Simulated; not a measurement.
# Sr2Nb2O7 (Cmc2_1): band gap by G0W0 on HSE06, part 2 of 2

Aim: the quasiparticle gap of Sr2Nb2O7 (Cmc2_1), starting from HSE06.

HSE06, then G0W0 on it, plane waves, PAW. Known limits of the many-body steps: finite bands, screening cutoff and k mesh; no spin-orbit coupling in G0W0.

So far. Step 2 (HSE06 levels on the mesh and at listed points): Over mesh and listed points the gap is 4.114 eV, from k = (0.000, 0.500, 0.000) to k = Γ. The least direct gap found is 4.216 eV, at k = Γ.

In doubt: masses and optical values from hybrid runs of this build are listed as unsure (step 3), which bears on the screening that GW takes from such a start.

### 3. The quasiparticle correction

G0W0 replaces the xc potential by a self-energy built once from the orbitals of the start. Levels are corrected in the window of bands that the input names, at points of the mesh.

This step: G0W0 on HSE06, plane waves, PAW.

input.yaml

```yaml
crystal:
  lattice:
    - [1.9665, -13.363, 0.0]
    - [1.9665, 13.363, 0.0]
    - [0.0, 0.0, 5.683]
  atoms:
    - { symbol: Sr, position: [0.5521877735, 0.4478122265, 0.5350979701] }
    - { symbol: Sr, position: [0.4478122265, 0.5521877735, 0.0350979701] }
    - { symbol: Sr, position: [0.2884570159, 0.7115429841, 0.4875494494] }
    - { symbol: Sr, position: [0.7115429841, 0.2884570159, 0.9875494494] }
    - { symbol: Nb, position: [0.1606484813, 0.8393515187, 0.5150898079] }
    - { symbol: Nb, position: [0.8393515187, 0.1606484813, 0.0150898079] }
    - { symbol: Nb, position: [0.9434264842, 0.0565735158, 0.5349215033] }
    - { symbol: Nb, position: [0.0565735158, 0.9434264842, 0.0349215033] }
    - { symbol: O, position: [0.0935471133, 0.9064528867, 0.3315407553] }
    - { symbol: O, position: [0.9064528867, 0.0935471133, 0.8315407553] }
    - { symbol: O, position: [0.2020724294, 0.7979275706, 0.2582045411] }
    - { symbol: O, position: [0.7979275706, 0.2020724294, 0.7582045411] }
    - { symbol: O, position: [0.5473132226, 0.4526867774, 0.0581390819] }
    - { symbol: O, position: [0.4526867774, 0.5473132226, 0.5581390819] }
    - { symbol: O, position: [0.9940311537, 0.0059688463, 0.2826369759] }
    - { symbol: O, position: [0.0059688463, 0.9940311537, 0.7826369759] }
    - { symbol: O, position: [0.8925161746, 0.1074838254, 0.3171551388] }
    - { symbol: O, position: [0.1074838254, 0.8925161746, 0.8171551388] }
    - { symbol: O, position: [0.3501854685, 0.6498145315, 0.0412420124] }
    - { symbol: O, position: [0.6498145315, 0.3501854685, 0.5412420124] }
    - { symbol: O, position: [0.7875113644, 0.2124886356, 0.234822764] }
    - { symbol: O, position: [0.2124886356, 0.7875113644, 0.734822764] }
kpoints:
  mp_grid: { grid: [4, 4, 2] }
hamiltonian:
  xc: hse06
scf:
  occupations: { method: fixed }
gw:
  n_empty_bands: 414
  ecut_chi: 72
  qp_bands: [v4, c4]
  qp_kpoints: band_edges
  screening: { model: contour_deformation }
```

On the command line:

```
> dft run input.yaml --threads 24 --pin off --max-ram 82944MiB --backend cuda --events-out ev --progress --plain --runs-dir out --devices 1 --max-vram 78GiB
```

Numbers of over 12 decimals in the logs are rounded to 6 here.

Output:

```text
GPUs: using 1 of 1 available (devices: 1).
[...]
Crystal: 22 atoms, lattice volume = 298.680 Å³
Basis set: ecut = 420 eV, 5889 PW (Γ)
Bands: 110, of which v1, the nominal top of the filled ones, is band 88 counted from 1 (87 counted from 0)
Symmetry: 4 space group operations
[...]
k-points: 14 of 32
[...]
SCF iter   1: F=—  HF=-40359.835912 eV  |F-HF|=—  |Δ(HF+E_count)|=         —  Δρ=2.86e-3  dr2=8.10e-2  ethr=1.77e-3  ⟨swp⟩=9.7  Hψ=7930  notcnv=0
[...]
SCF iter   2: F=—  HF=-40359.861077 eV  |F-HF|=—  |Δ(HF+E_count)|=   2.52e-2  Δρ=4.80e-3  dr2=1.95e-1  ethr=4.60e-5  ⟨swp⟩=5.1  Hψ=4707  notcnv=0
[...]
SCF iter   4: F=-40359.827786 eV  HF=-40359.827777 eV  |F-HF|=8.44e-6  |Δ(HF+E_count)|=   6.12e-4  Δρ=5.51e-4  dr2=5.77e-4  ethr=3.60e-6  ⟨swp⟩=3.0  Hψ=3757  notcnv=0
SCF 1 stopped early in 4 iterations: F = -40359.827786 eV  dr2 = 5.77e-4
[...]
Exchange kernel: α = 0.2500, screened, ω = 0.2079 Å⁻¹, Wigner–Seitz truncation, v(0) = 1012.0678 eV·Å³, q-mesh 4×4×2, nearest image of the exchange supercell L = 11.37 Å, pair-density grid 48×72×40, without the augmentation charges, whose exchange is taken in its separable form by FFT convolution over the k-point mesh (the finest that the files' search goes to), smooth part of the exact exchange by density-matrix convolution in up to 8.23 GiB of GPU memory as planned if the GPU has room (build and FFT work areas not counted)
Frozen-core exchange: fock
[...]
hybrid outer 1: dexx = +9.582e-2 eV, tail = 1.89e-4 eV
[...]
SCF 3 converged in 5 iterations: F = -40376.080895 eV  dr2 = 1.73e-8
[...]
6    92     13.6036   -13.7048    -4.5993   -19.4225  0.8030    14.7360    14.7220  root
     7    85      7.1868   -25.7822     4.3879   -21.7777  0.7810     7.5687     7.5703  root
     7    86      7.1868   -25.7822     4.3879   -21.7777  0.7810     7.5687     7.5703  root
     7    87      7.3202   -25.8891     4.4310   -21.8813  0.7813     7.7417     7.7435  root
     7    88      7.3202   -25.8891     4.4310   -21.8813  0.7813     7.7417     7.7435  root
     7    89     13.2875   -14.0976    -4.3197   -19.5825  0.8080    14.4663    14.4528  root
     7    90     13.2875   -14.0976    -4.3197   -19.5825  0.8080    14.4663    14.4528  root
     7    91     13.6231   -14.3997    -4.5438   -20.0929  0.7976    14.7878    14.7724  root
     7    92     13.6231   -14.3997    -4.5438   -20.0929  0.7976    14.7878    14.7724  root
     8    85      6.9271   -26.0114     4.3768   -22.0222  0.7843     7.3131     7.3147  root
     8    86      6.9773   -25.4817     4.3832   -21.4312  0.7794     7.3087     7.3099  root
     8    87      7.0494   -25.6509     4.3810   -21.5748  0.7815     7.3533     7.3543  root
     8    88      7.3303   -25.8732     4.4717   -21.7998  0.7809     7.7270     7.7286  root
     8    89     12.3428   -13.2141    -4.1379   -18.4183  0.8171    13.4189    13.4091  root
     8    90     12.4059   -13.3828    -4.3119   -18.7477  0.8137    13.4690    13.4589  root
     8    91     12.6220   -13.6760    -4.2247   -18.9906  0.8112    13.7231    13.7120  root
     8    92     12.8031   -13.1707    -4.4349   -18.6746  0.8142    13.8829    13.8721  root
     9    85      6.8179   -25.5301     4.3911   -21.4885  0.7805     7.1661     7.1674  root
     9    86      6.8179   -25.5301     4.3911   -21.4885  0.7805     7.1661     7.1674  root
     9    87      7.0138   -25.6545     4.4113   -21.6141  0.7805     7.3832     7.3847  root
     9    88      7.0138   -25.6545     4.4113   -21.6141  0.7805     7.3832     7.3847  root
     9    89     12.5337   -13.5561    -4.3269   -18.9581  0.8128    13.6195    13.6088  root
     9    90     12.5337   -13.5561    -4.3269   -18.9581  0.8128    13.6195    13.6088  root
     9    91     12.8820   -13.4494    -4.4533   -18.9799  0.8102    13.9708    13.9593  root
     9    92     12.8820   -13.4494    -4.4533   -18.9799  0.8102    13.9708    13.9593  root
    10    85      6.8207   -26.1190     4.3394   -22.2270  0.7855     7.2661     7.2681  root
    10    86      6.8646   -26.1217     4.4111   -22.1181  0.7850     7.2703     7.2720  root
    10    87      7.1111   -25.7226     4.3794   -21.6644  0.7819     7.4311     7.4322  root
    10    88      7.3107   -25.8240     4.4462   -21.7619  0.7812     7.6932     7.6948  root
    10    89     11.5716   -12.9322    -4.0819   -18.0312  0.8213    12.5969    12.5887  root
    10    90     11.8041   -13.1050    -4.1442   -18.2705  0.8179    12.8341    12.8253  root
    10    91     12.2750   -12.8413    -4.1089   -17.9974  0.8196    13.3315    13.3222  root
    10    92     12.3421   -13.2539    -4.1907   -18.5243  0.8162    13.4321    13.4218  root
    11    85      6.6658   -25.9523     4.4208   -21.9175  0.7835     7.0502     7.0517  root
    11    86      6.6658   -25.9523     4.4208   -21.9175  0.7835     7.0502     7.0517  root
    11    87      6.9109   -25.6817     4.3953   -21.6489  0.7815     7.2719     7.2733  root
    11    88      6.9109   -25.6817     4.3953   -21.6489  0.7815     7.2719     7.2733  root
    11    89     11.8344   -13.3428    -4.1369   -18.5199  0.8171    12.8836    12.8745  root
    11    90     11.8344   -13.3428    -4.1369   -18.5199  0.8171    12.8836    12.8745  root
    11    91     12.5724   -13.4919    -4.1891   -18.7798  0.8137    13.6821    13.6711  root
[...]
12    89     11.6078   -13.0436    -4.0626   -18.1309  0.8204    12.6408    12.6325  root
    12    90     11.7907   -13.0611    -4.1572   -18.2379  0.8182    12.8190    12.8103  root
    12    91     12.2735   -13.1190    -4.1941   -18.3793  0.8175    13.3497    13.3397  root
    12    92     12.3015   -12.8879    -4.1000   -18.0396  0.8191    13.3626    13.3533  root
    13    85      6.6649   -25.7055     4.3949   -21.6626  0.7825     7.0155     7.0169  root
    13    86      6.6649   -25.7055     4.3949   -21.6626  0.7825     7.0155     7.0169  root
    13    87      6.8570   -25.6182     4.4060   -21.5784  0.7814     7.2218     7.2232  root
    13    88      6.8570   -25.6182     4.4060   -21.5784  0.7814     7.2218     7.2232  root
    13    89     11.8431   -13.3675    -4.1342   -18.5436  0.8168    12.8942    12.8851  root
    13    90     11.8431   -13.3675    -4.1342   -18.5436  0.8168    12.8942    12.8851  root
    13    91     12.5388   -13.4153    -4.1973   -18.7044  0.8144    13.6413    13.6306  root
    13    92     12.5388   -13.4153    -4.1973   -18.7044  0.8144    13.6413    13.6306  root
```

Elapsed: 82 s, on 1 × NVIDIA GB200 (shared by 2 runs) with 24 threads of Arm Neoverse V2, shared host; peak memory 4.1 GiB.

In the SCF lines HF is the Harris–Foulkes energy and dr2 the Hartree energy of the density residual, in eV; the loop may stop once dr2 is under the threshold and the program's other checks hold. Hψ counts applications of the Hamiltonian.

Numbers from this step:

| Item | Value |
| --- | --- |
| bands summed | 502 |
| RPA ε∞ on this mesh (eigenvalues) | 3.519, 3.780, 3.803 |
| plane waves in the screening matrix | 407 |
| q-points in the mesh | 32 |
| G0W0 gap over the corrected points | 4.693 eV |
| k of the valence top | 0, -0.5, 0 |
| k of the conduction bottom | 0, 0, 0 |
| starting gap on the mesh | 4.113 eV |
| Z at the valence top | 0.7817 |
| Z at the conduction bottom | 0.8220 |
| least direct G0W0 gap over the corrected points | 4.848 eV |

Over all 14 irreducible mesh points the G0W0 gap is 4.693 eV, from k = (0.000, -0.500, 0.000) to k = Γ. The HSE06 gap of this run on the mesh is 4.113 eV. The two states that bound the G0W0 gap lie that far apart at the start, so the correction of the gap is 4.693 − 4.113 = +0.580 eV. The start of this run differs from the step before in mesh (4×4×4 and 4×4×2).

Labels follow the order of the start: v1 is the top filled band, c1 the lowest empty one; levels that stay degenerate share a row, the window can cut a multiplet, doubted levels are not marked in this list, bands outside the window were not corrected, and the list may be a part of the corrected levels. Levels before and after the correction, in eV, zero at the valence-band top of each column:

|  | conduction bottom | valence top |
| --- | --- | --- |
| HSE06 | 4.11 | 0.00 |
| G0W0 | 4.69 | 0.00 |

|  | level | occupation | energy (eV) |
| --- | --- | --- | --- |
| HSE06 | Γ v3 | 2 | -0.519 |
| HSE06 | Γ v2 | 2 | -0.371 |
| HSE06 | Γ v1 | 2 | -0.103 |
| HSE06 | Γ c1 | 0 | 4.113 |
| HSE06 | Γ c2 | 0 | 4.383 |
| HSE06 | Γ c3 | 0 | 4.821 |
| HSE06 | (0 -0.5 0) v3 | 2 | -0.089 |
| HSE06 | (0 -0.5 0) v2 | 2 | -0.066 |
| HSE06 | (0 -0.5 0) v1 | 2 | 0.000 |
| HSE06 | (0 -0.5 0) c1 | 0 | 5.023 |
| HSE06 | (0 -0.5 0) c2 | 0 | 5.805 |
| HSE06 | (0 -0.5 0) c3 | 0 | 6.069 |
| G0W0 | Γ v3 | 2 | -0.553 |
| G0W0 | Γ v2 | 2 | -0.475 |
| G0W0 | Γ v1 | 2 | -0.155 |
| G0W0 | Γ c1 | 0 | 4.693 |
| G0W0 | Γ c2 | 0 | 4.973 |
| G0W0 | Γ c3 | 0 | 5.432 |
| G0W0 | (0 -0.5 0) v3 | 2 | -0.121 |
| G0W0 | (0 -0.5 0) v2 | 2 | -0.064 |
| G0W0 | (0 -0.5 0) v1 | 2 | 0.000 |
| G0W0 | (0 -0.5 0) c1 | 0 | 5.677 |
| G0W0 | (0 -0.5 0) c2 | 0 | 6.494 |
| G0W0 | (0 -0.5 0) c3 | 0 | 6.764 |

The parts of the quasiparticle energy for the two states that bound the G0W0 gap, in eV on the run's own scale (QP = start + Σx + Σc − Vxc, with Σc at the quasiparticle energy):

| edge | k | band | start | Σx | Σc | Vxc | Z | QP |
| --- | --- | --- | --- | --- | --- | --- | --- | --- |
| valence top | (0.000, -0.500, 0.000) | 88 | 7.429 | −26.031 | 4.434 | −22.029 | 0.782 | 7.861 |
| conduction bottom | Γ | 89 | 11.542 | −12.854 | −4.094 | −17.959 | 0.822 | 12.554 |

For a hybrid start, Vxc holds its share of exact exchange.

### 4. The runs together

Each gap is the least one over the points named; times are wall times on shared hosts, not benchmarks. A G0W0 time includes the run's own self-consistent start. Runs with listed points see these and the mesh alone, so an edge that moves elsewhere is missed. Symmetry makes (0.000, 0.500, 0.000) and (0.000, -0.500, 0.000) one point.

| level | mesh | files, cutoff | bands summed, screening | points | gap (eV) | valence top | conduction bottom | least direct gap (eV) | time |
| --- | --- | --- | --- | --- | --- | --- | --- | --- | --- |
| HSE06 | 4×4×4 | soft_2 PAW, 420 eV | - | mesh and listed points | 4.114 | (0.000, 0.500, 0.000) | Γ | 4.216 | 37 s |
| G0W0@HSE06 | 4×4×2 | soft_2 PAW, 420 eV | 502, 72 eV | all 14 irreducible mesh points | 4.693 | (0.000, -0.500, 0.000) | Γ | 4.848 | 82 s |

### 5. Outcome

* HSE06 gap over mesh and listed points: 4.114 eV, from k = (0.000, 0.500, 0.000) to k = Γ
* G0W0@HSE06 gap over all 14 irreducible mesh points: 4.693 eV, from k = (0.000, -0.500, 0.000) to k = Γ
* GW settings: 4×4×2 mesh, 414 empty bands, screening to 72 eV
* known limits: finite bands, screening cutoff and k mesh; no spin-orbit coupling in G0W0

**Reading.** Over all 14 irreducible mesh points the G0W0 gap is 4.693 eV, from k = (0.000, -0.500, 0.000) to k = Γ. The HSE06 gap of this run on the mesh is 4.113 eV. The two states that bound the G0W0 gap lie that far apart at the start, so the correction of the gap is 4.693 − 4.113 = +0.580 eV. The valence state moves by 7.861 − 7.429 = +0.432 eV and the conduction state by 12.554 − 11.542 = +1.012 eV, on the run's own scale; how far single levels stand from their limit in bands is not shown. Both edges that HSE06 shows over mesh and listed points lie at k points where levels were corrected. Levels at other points were not corrected, so a lower G0W0 gap elsewhere in the zone is not ruled out. No second run with other bands and screening cutoff is shown, so the distance to the basis limit is not known. On another start, G0W0@LDA runs of this series (4×4×2 mesh, soft_2 PAW; not shown as steps) give 4.669 eV with 234 bands and 36 eV, 4.273 eV with 502 bands and 72 eV and 4.253 eV with 979 bands and 120 eV. G0W0 on other starts in this series, not shown as steps and not all at these settings: 4.273 eV on LDA (4×4×2, soft_2 PAW, 502 bands, 72 eV) and 4.919 eV on PBE0 (4×4×2, soft_2 PAW, 502 bands, 72 eV). Two runs of this series at another level, not shown as steps, test spin-orbit coupling. LDA+SOC against LDA: 2.650 − 2.652 = −0.002 eV, with the same mesh, set of files (read in its fully relativistic form for the spin-orbit run) and cutoff, and both edges at the same k points. The spin-orbit run sees mesh and listed points alone, so its gap is an upper bound: the coupling can move an edge off these points, the more so as this crystal has no centre of inversion, and the change over the zone, its sign included where it is small, is not known. What spin-orbit coupling does to the G0W0 levels was not computed, so no sum with the G0W0 gap is formed. The G0W0 runs are scalar-relativistic. No pair of G0W0 runs that differ in the mesh alone is shown (4×4×2 is a supercell whose nearest images lie 11 Å apart), so the error from the mesh is not known here. G0W0 is shown with one set of atomic data (soft_2 PAW), so the error from the files is not known here.

[Paths, hosts, dates, memory and timing lines, banners, echoed tables and standing remarks are left out of the program output.]

[Logs are printed without paths, hosts, clocks, repeated set-up lines and the standing remarks that a program may print on its own settings, such as how far it seeks lower states.]

[Runs of the session that timed out or met a known fault of the program may be left out.]

[Cells called generated may have been cut or substituted from an entry of the Crystallography Open Database or the Materials Project.]

[Hosts, paths, dates, database ids (printed as entryN), source tags and the programs' standing remarks are cut or masked in the printed files.]

[Where an RPA ε∞ is given, it is that of the G0W0 mesh and is not shown converged in it. Names of k-points follow the symmetry that the program found, which can be lower than the space group named. Band edges on a path are those of the sampled points; other points can move an edge, and change direct to indirect where valleys lie close.]

[Hybrid gaps are those of their k-mesh and are not shown converged in it.]
